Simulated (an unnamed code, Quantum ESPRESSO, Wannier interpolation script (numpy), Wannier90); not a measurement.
# ZrPt: intrinsic spin Hall effect, part 2 of 3

How well does ZrPt turn a charge current into a spin current?

Quantum ESPRESSO and Wannier90; PBE, plane waves, spinors with spin–orbit coupling; Wannier interpolation.

So far. Step 2 (SCF on spinors): The run, held to time reversal, converged; its Fermi energy lies at 18.10 eV on this program's zero. Step 6 (A changed input): Every frozen state needs a function of its own, and at some k-point this window holds more states than there are functions. The top of the frozen window has to come down.

## (7) Wannier90

Level of this step: PBE plane-wave DFT on spinors with spin-orbit coupling, PseudoDojo norm-conserving fully relativistic potentials; Wannier functions (Wannier90).

The subspace is chosen for smoothness across the zone with the frozen states kept; with no localisation steps the functions are the projections of the trial orbitals on that subspace.

w.win reads:

```
num_wann = 72
num_bands = 146
exclude_bands = 1-32
dis_win_max = 54.63
dis_froz_max = 20.1
dis_num_iter = 40
dis_conv_tol = 1e-7
dis_mix_ratio = 0.8
num_iter = 0
conv_tol = 1e-6
conv_window = 4
num_print_cycles = 50
guiding_centres = true
spinors = true
spn_formatted = true
write_u_matrices = true
begin projections
f=0.858750,0.141250,0.750000:s;p;d
f=0.141250,0.858750,0.250000:s;p;d
f=0.592265,0.407735,0.750000:s;p;d
f=0.407735,0.592265,0.250000:s;p;d
end projections
begin unit_cell_cart
ang
 1.71666256 -5.20340752 0.00000000
 1.71666256 5.20340752 0.00000000
 0.00000000 0.00000000 4.28243150
end unit_cell_cart
begin atoms_frac
Zr 0.85874984 0.14125016 0.75000000
Zr 0.14125016 0.85874984 0.25000000
Pt 0.59226488 0.40773512 0.75000000
Pt 0.40773512 0.59226488 0.25000000
end atoms_frac
mp_grid = 4 4 3
begin kpoints
 0.0000000000 0.0000000000 0.0000000000
 0.0000000000 0.0000000000 0.3333333333
 0.0000000000 0.0000000000 0.6666666667
 ... (the rest of the uniform mesh)
end kpoints
```

On the command line:

```console
OMP_NUM_THREADS=1 mpirun -n 4 wannier90.x w > wannier90.out
```

Output:

```text
[excerpt: banners, tables of k-points and intermediate centres left out]
                                    SYSTEM
                                    ------
                              Lattice Vectors (Ang)
                    a_1     1.716663  -5.203408   0.000000
                    a_2     1.716663   5.203408   0.000000
                    a_3     0.000000   0.000000   4.282432
                   Unit Cell Volume:      76.50559  (Ang^3)
                        Reciprocal-Space Vectors (Ang^-1)
                    b_1     1.830058  -0.603757   0.000000
                    b_2     1.830058   0.603757  -0.000000
                    b_3    -0.000000   0.000000   1.467200
 *----------------------------------------------------------------------------*
 |   Site       Fractional Coordinate          Cartesian Coordinate (Ang)     |
 +----------------------------------------------------------------------------+
 | zr   1   0.85875   0.14125   0.75000   |    1.71666  -3.73344   3.21182    |
 | zr   2   0.14125   0.85875   0.25000   |    1.71666   3.73344   1.07061    |
 | pt   1   0.59226   0.40774   0.75000   |    1.71666  -0.96018   3.21182    |
 | pt   2   0.40774   0.59226   0.25000   |    1.71666   0.96018   1.07061    |
 *----------------------------------------------------------------------------*
[... cut ...]
  WF centre and spread   54  (  1.716655, -0.964657,  3.211824 )     0.88783709
  WF centre and spread   55  (  1.716662,  0.959185,  1.070608 )     1.88735466
  WF centre and spread   56  (  1.716662,  0.959185,  1.070608 )     1.88735466
  WF centre and spread   57  (  1.716670,  1.001301,  1.070608 )     2.13603316
  WF centre and spread   58  (  1.716670,  1.001301,  1.070608 )     2.13603316
  WF centre and spread   59  (  1.716671,  0.986913,  1.070608 )     2.04417366
  WF centre and spread   60  (  1.716671,  0.986913,  1.070608 )     2.04417366
  WF centre and spread   61  (  1.716669,  0.962272,  1.070608 )     2.20013997
  WF centre and spread   62  (  1.716669,  0.962272,  1.070608 )     2.20013997
  WF centre and spread   63  (  1.716661,  0.965083,  1.070608 )     0.88315556
  WF centre and spread   64  (  1.716661,  0.965083,  1.070608 )     0.88315556
  WF centre and spread   65  (  1.716656,  0.959179,  1.070608 )     0.87345047
  WF centre and spread   66  (  1.716656,  0.959179,  1.070608 )     0.87345047
  WF centre and spread   67  (  1.716663,  0.969898,  1.070608 )     0.86771629
  WF centre and spread   68  (  1.716663,  0.969898,  1.070608 )     0.86771629
  WF centre and spread   69  (  1.716655,  0.957060,  1.070608 )     0.88695994
  WF centre and spread   70  (  1.716655,  0.957060,  1.070608 )     0.88695994
  WF centre and spread   71  (  1.716655,  0.964657,  1.070608 )     0.88783709
  WF centre and spread   72  (  1.716655,  0.964657,  1.070608 )     0.88783709
  Sum of centres and spreads (123.599668, -0.000000,154.167534 )   116.26419852
         Spreads (Ang^2)       Omega I      =    68.091084058
        ================       Omega D      =     0.016522075
                               Omega OD     =    48.156592473
    Final Spread (Ang^2)       Omega Total  =   116.264198606
 Writing checkpoint file w.chk... done
 *---------------------------------------------------------------------------*
 |                               PLOTTING                                    |
 *---------------------------------------------------------------------------*
 *===========================================================================*
 *===========================================================================*
 All done: wannier90 exiting
```

Wannier90's subspace iteration was stopped at its cap, which is common practice; the check of the interpolation is the first test of the model.

Numbers from this step:

* gauge-invariant spread: 68.09 Å²
* diagonal spread: 0.01652 Å²
* off-diagonal spread: 48.16 Å²
* total spread: 116.3 Å²

## (8) Check of the interpolation

Before any sum the model is held against the path.

w.win reads:

```
(the same file with)
geninterp = true
```

On the command line:

```console
OMP_NUM_THREADS=1 postw90.x w > geninterp.out
```

Output:

```text
[excerpt: banners, tables of k-points and intermediate centres left out]
                                    SYSTEM
                                    ------
                              Lattice Vectors (Ang)
                    a_1     1.716663  -5.203408   0.000000
                    a_2     1.716663   5.203408   0.000000
                    a_3     0.000000   0.000000   4.282432
                   Unit Cell Volume:      76.50559  (Ang^3)
                        Reciprocal-Space Vectors (Ang^-1)
                    b_1     1.830058  -0.603757   0.000000
                    b_2     1.830058   0.603757  -0.000000
                    b_3    -0.000000   0.000000   1.467200
 *----------------------------------------------------------------------------*
 |   Site       Fractional Coordinate          Cartesian Coordinate (Ang)     |
 +----------------------------------------------------------------------------+
 | zr   1   0.85875   0.14125   0.75000   |    1.71666  -3.73344   3.21182    |
 | zr   2   0.14125   0.85875   0.25000   |    1.71666   3.73344   1.07061    |
 | pt   1   0.59226   0.40774   0.75000   |    1.71666  -0.96018   3.21182    |
 | pt   2   0.40774   0.59226   0.25000   |    1.71666   0.96018   1.07061    |
 *----------------------------------------------------------------------------*
 *-------------------------------- POSTW90 -----------------------------------*
 |  Number of Wannier Functions               :                72             |
 |  Number of electrons per state             :                 1             |
 |  Scissor shift applied to conduction bands :             0.000             |
 |  Number of valence bands                   :       not defined             |
 |  Fermi energy (eV)                         :             0.000             |
[... cut ...]
 *----------------------------------------------------------------------------*
 *------------------------Generic Band Interpolation--------------------------*
 |  Compute Properties at given k-points      :                 T             |
 |  Calculate band gradients                  :                 F             |
 |  Write data into a single file             :                 T             |
 *----------------------------------------------------------------------------*
 *---------------------------------- K-MESH ----------------------------------*
 +----------------------------------------------------------------------------+
 |                    Distance to Nearest-Neighbour Shells                    |
 |                    ------------------------------------                    |
 |          Shell             Distance (Ang^-1)          Multiplicity         |
 |          -----             -----------------          ------------         |
 +----------------------------------------------------------------------------+
 | The b-vectors are chosen automatically                                     |
 | The following shells are used:                       1,  2,  3             |
 +----------------------------------------------------------------------------+
 |                        Shell   # Nearest-Neighbours                        |
 |                        -----   --------------------                        |
 |                          1               2                                 |
 |                          2               4                                 |
 |                          3               2                                 |
 +----------------------------------------------------------------------------+
 | Completeness relation is fully satisfied [Eq. (B1), PRB 56, 12847 (1997)]  |
 +----------------------------------------------------------------------------+
 |                  b_k Vectors (Ang^-1) and Weights (Ang^2)                  |
 |                  ----------------------------------------                  |
 |            No.         b_k(x)      b_k(y)      b_k(z)        w_b           |
 |            ---        --------------------------------     --------        |
 +----------------------------------------------------------------------------+
 |                           b_k Directions (Ang^-1)                          |
 |                           -----------------------                          |
 |            No.           x           y           z                         |
 |            ---        --------------------------------                     |
 +----------------------------------------------------------------------------+
 Reading restart information from file w.chk :
 written on   at 20:30:03 ... done
 *---------------------------------------------------------------------------*
 |                      Generic Band Interpolation routines                  |
 *---------------------------------------------------------------------------*
 |                                All done.                                  |
 *---------------------------------------------------------------------------*
 *===========================================================================*
 *===========================================================================*
 All done: postw90 exiting
```

Wannier model against the run's bands. The electronic bands at the labelled points (eV, zero at the Fermi level; # counts the bands kept):

| point | #25 | #26 | #27 | #28 | #29 | #30 | #31 | #32 |
| --- | --- | --- | --- | --- | --- | --- | --- | --- |
| Γ | -0.66 | -0.66 | 1.04 | 1.04 | 1.07 | 1.07 | 1.59 | 1.59 |
| halfway | -0.80 | -0.80 | 0.85 | 0.85 | 0.96 | 0.96 | 1.43 | 1.43 |
| Y | -0.84 | -0.84 | 0.42 | 0.42 | 0.90 | 0.90 | 1.58 | 1.58 |
| halfway | -0.72 | -0.72 | -0.35 | -0.35 | 1.02 | 1.02 | 1.69 | 1.69 |
| C0 | -1.31 | -1.31 | -1.07 | -1.07 | -0.23 | -0.23 | 0.24 | 0.24 |
| halfway | -1.40 | -1.40 | -0.88 | -0.88 | -0.41 | -0.41 | 0.19 | 0.19 |
| Σ0 | -1.31 | -1.31 | -1.07 | -1.07 | -0.23 | -0.23 | 0.24 | 0.24 |
| halfway | -1.33 | -1.33 | -0.20 | -0.20 | 0.40 | 0.40 | 1.26 | 1.26 |
| Γ | -0.66 | -0.66 | 1.04 | 1.04 | 1.07 | 1.07 | 1.59 | 1.59 |
| halfway | -0.62 | -0.62 | 0.28 | 0.28 | 0.70 | 0.70 | 0.91 | 0.91 |
| Z | -0.83 | -0.83 | -0.83 | -0.83 | 0.69 | 0.69 | 0.69 | 0.69 |

The same for DFT:

| point | #25 | #26 | #27 | #28 | #29 | #30 | #31 | #32 |
| --- | --- | --- | --- | --- | --- | --- | --- | --- |
| Γ | -0.66 | -0.66 | 1.04 | 1.04 | 1.07 | 1.07 | 1.59 | 1.59 |
| Y | -0.84 | -0.84 | 0.42 | 0.42 | 0.90 | 0.90 | 1.58 | 1.58 |
| C0 | -1.32 | -1.32 | -1.08 | -1.08 | -0.20 | -0.20 | 0.26 | 0.26 |
| Σ0 | -1.32 | -1.32 | -1.08 | -1.08 | -0.20 | -0.20 | 0.26 | 0.26 |
| Γ | -0.66 | -0.66 | 1.04 | 1.04 | 1.07 | 1.07 | 1.59 | 1.59 |
| Z | -0.87 | -0.87 | -0.87 | -0.87 | 0.72 | 0.72 | 0.72 | 0.72 |

This step gave:

* miss along the path near the Fermi energy, r.m.s.: 0.0211 eV
* miss along the path near the Fermi energy, largest: 0.1204 eV

## (9) Sums over the zone

The spin Berry curvature peaks sharply where spin–orbit coupling splits states near the Fermi energy, so the sum is repeated on finer meshes, and a temperature smooths the occupation step.

A script takes Wannier90's subspace and gauge as they are, with no iterations of its own, and reads the exact spin matrices. Pairs of states closer than 0.02 eV are damped in the spin and orbital sums (the key broadening serves the optics alone). Meshes are rounded to multiples of the Wannier mesh, and the results are averaged over the point group, which imposes its zeros and equalities. 

berry.in reads:

```
seed = w
model = wannier90
reduce_mesh = true
fermi_energy = 18.10158
temperature = 100
threads = 4
electrons = 28
meshes = 12 12 9  24 24 18  40 40 30
outer_window = 9.91 54.63
frozen_window = 9.91 20.1
broadening = 0.2
```

On the command line:

```console
python berry.py berry.in
```

Output:

```text
Wannier interpolation of Berry-phase quantities

 bands 146, functions 72, k-points 48 (4 4 3), neighbours 8
 states in the outer window: 136 to 144; frozen: 34 to 38
 subspace: Omega_I = 68.0911 A^2 [...]; least singular value of the projections 5.35e-02; [...]; share on the trial orbitals 0.9701
 total spread 116.2642 A^2
   n      centre (A)                     spread (A^2)
   1    1.7167   -3.7560    3.2118     2.5147
   2    1.7167   -3.7560    3.2118     2.5147
   3    1.7167   -3.4154    3.2118     2.6264
   4    1.7167   -3.4154    3.2118     2.6264
   5    1.7167   -3.4820    3.2118     2.5124
   6    1.7167   -3.4820    3.2118     2.5124
[...]
sums are averaged over 16 operations of the point group (8 with time reversal)
 Fermi level of the model for 28 electrons at 100 K: 18.1170 eV (+15 meV from the typed one)
 model ready after 9 s

 anomalous Hall conductivity at the Fermi level (S/cm)
   mesh            T = 0: yz          zx          xy    |  T: yz          zx          xy       seconds   points summed
   12   12    9          0.0         0.0         0.0  |         0.0         0.0         0.0       4.8      1296
   24   24   18          0.0         0.0         0.0  |         0.0         0.0         0.0       8.9      2496
   40   40   30          0.0         0.0         0.0  |         0.0         0.0         0.0      31.6      8928
 mesh 12 12 9: spin Hall z:xy x:yz y:zx     -42.8     169.9     104.6; orbital    2899.7    3662.6    1695.0; Nernst   0.000   0.000   0.000
 mesh 24 24 18: spin Hall z:xy x:yz y:zx      28.5       6.8    -133.9; orbital    2369.7    3481.8    1839.1; Nernst   0.000   0.000   0.000
 mesh 40 40 30: spin Hall z:xy x:yz y:zx      78.2      20.1    -229.9; orbital    2675.8    3655.8    1775.2; Nernst   0.000   0.000   0.000
 largest part removed by the averaging on the shifted mesh 12 12 9 (noise of model and mesh): ahc 7, shc 76, ohc 80

 at the Fermi level, T = 100 K: states below 28.005, density of states 1.627 /eV a cell
[...]
plasma energies xx yy zz (eV):    4.139    3.029    3.398
[...]
spin Hall conductivity ((hbar/e) S/cm); rows current, columns field
   x         0.0        0.0        0.0
             0.0        0.0       20.1
             0.0      -33.9        0.0
   y         0.0        0.0      185.4
             0.0        0.0        0.0
          -229.9        0.0        0.0
   z         0.0       78.2        0.0
          -116.7        0.0        0.0
             0.0        0.0        0.0
 orbital (atom-centred) Hall conductivity ((hbar/e) S/cm); rows current, columns field
   x         0.0        0.0        0.0
             0.0        0.0     3655.8
             0.0    -2629.9        0.0
   y         0.0        0.0    -2099.5
             0.0        0.0        0.0
          1775.2        0.0        0.0
   z         0.0     2675.8        0.0
         -2971.3        0.0        0.0
             0.0        0.0        0.0
[...]
done after 54 s
```

The job ended after 54 s (4 threads; peak memory 0.92 GiB; 3.4 min of CPU time).

The model follows the run's bands within 1.5 eV of the Fermi energy to 21 meV r.m.s. and 120 meV at worst, inside the 50 and 400 meV that were set as limits.

On the meshes from coarse to fine the spin Hall component z:xy at 100 K reads -43, 28 and 78 (hbar/e) S/cm. The last step changes it by about 64 %, so the sum is not converged.

T = 100 K, mesh [40, 40, 30]. Spin Hall conductivity against shift of the Fermi energy, zero at the neutral filling; values in (hbar/e) S/cm:

| shift of the Fermi energy (eV) | z:xy | x:yz | y:zx |
| --- | --- | --- | --- |
| -1.50 | 448 | 339 | 848 |
| -1.35 | 356 | 307 | 760 |
| -1.20 | 456 | 318 | 552 |
| -1.05 | 527 | 392 | 376 |
| -0.95 | 435 | 387 | 236 |
| -0.80 | 323 | 376 | 122 |
| -0.65 | 199 | 329 | 29.5 |
| -0.50 | 162 | 142 | -34.5 |
| -0.35 | 61.2 | -10.4 | -24.6 |
| -0.20 | 207 | 84.6 | -123 |
| -0.05 | 42.6 | 52.7 | -195 |
| 0.00 | 78.2 | 20.1 | -230 |
| 0.05 | 106 | -20.2 | -167 |
| 0.20 | 190 | 17.4 | 50.1 |
| 0.35 | 269 | -117 | 130 |
| 0.50 | 3 | -148 | 156 |
| 0.65 | -81.4 | 25.5 | 75.9 |
| 0.80 | 225 | 38.8 | -95.9 |
| 0.95 | 672 | 360 | 115 |
| 1.05 | 819 | 418 | 264 |
| 1.20 | 643 | 195 | 394 |
| 1.35 | 622 | -14.6 | 485 |
| 1.50 | 234 | 119 | 443 |

(Continued in part 3 of 3.)

[Logs and program files are shortened in this print: banners, set-up blocks, solver, clock and traceback lines can be left out without a mark of their own.]

[Logs are printed without paths, hosts, clocks, repeated set-up lines and the standing remarks that a program may print on its own settings, such as how far it seeks lower states.]

[Hosts, paths, dates, database ids (printed as entryN), source tags and the programs' standing remarks are cut or masked in the printed files.]

[Where a cell is said to come from a database of computed structures, the database is the Materials Project.]

[Lattice constants of own cells that a recipe calls measured were typed without a cited source.]

[This study's Quantum ESPRESSO runs used version 7.5.]
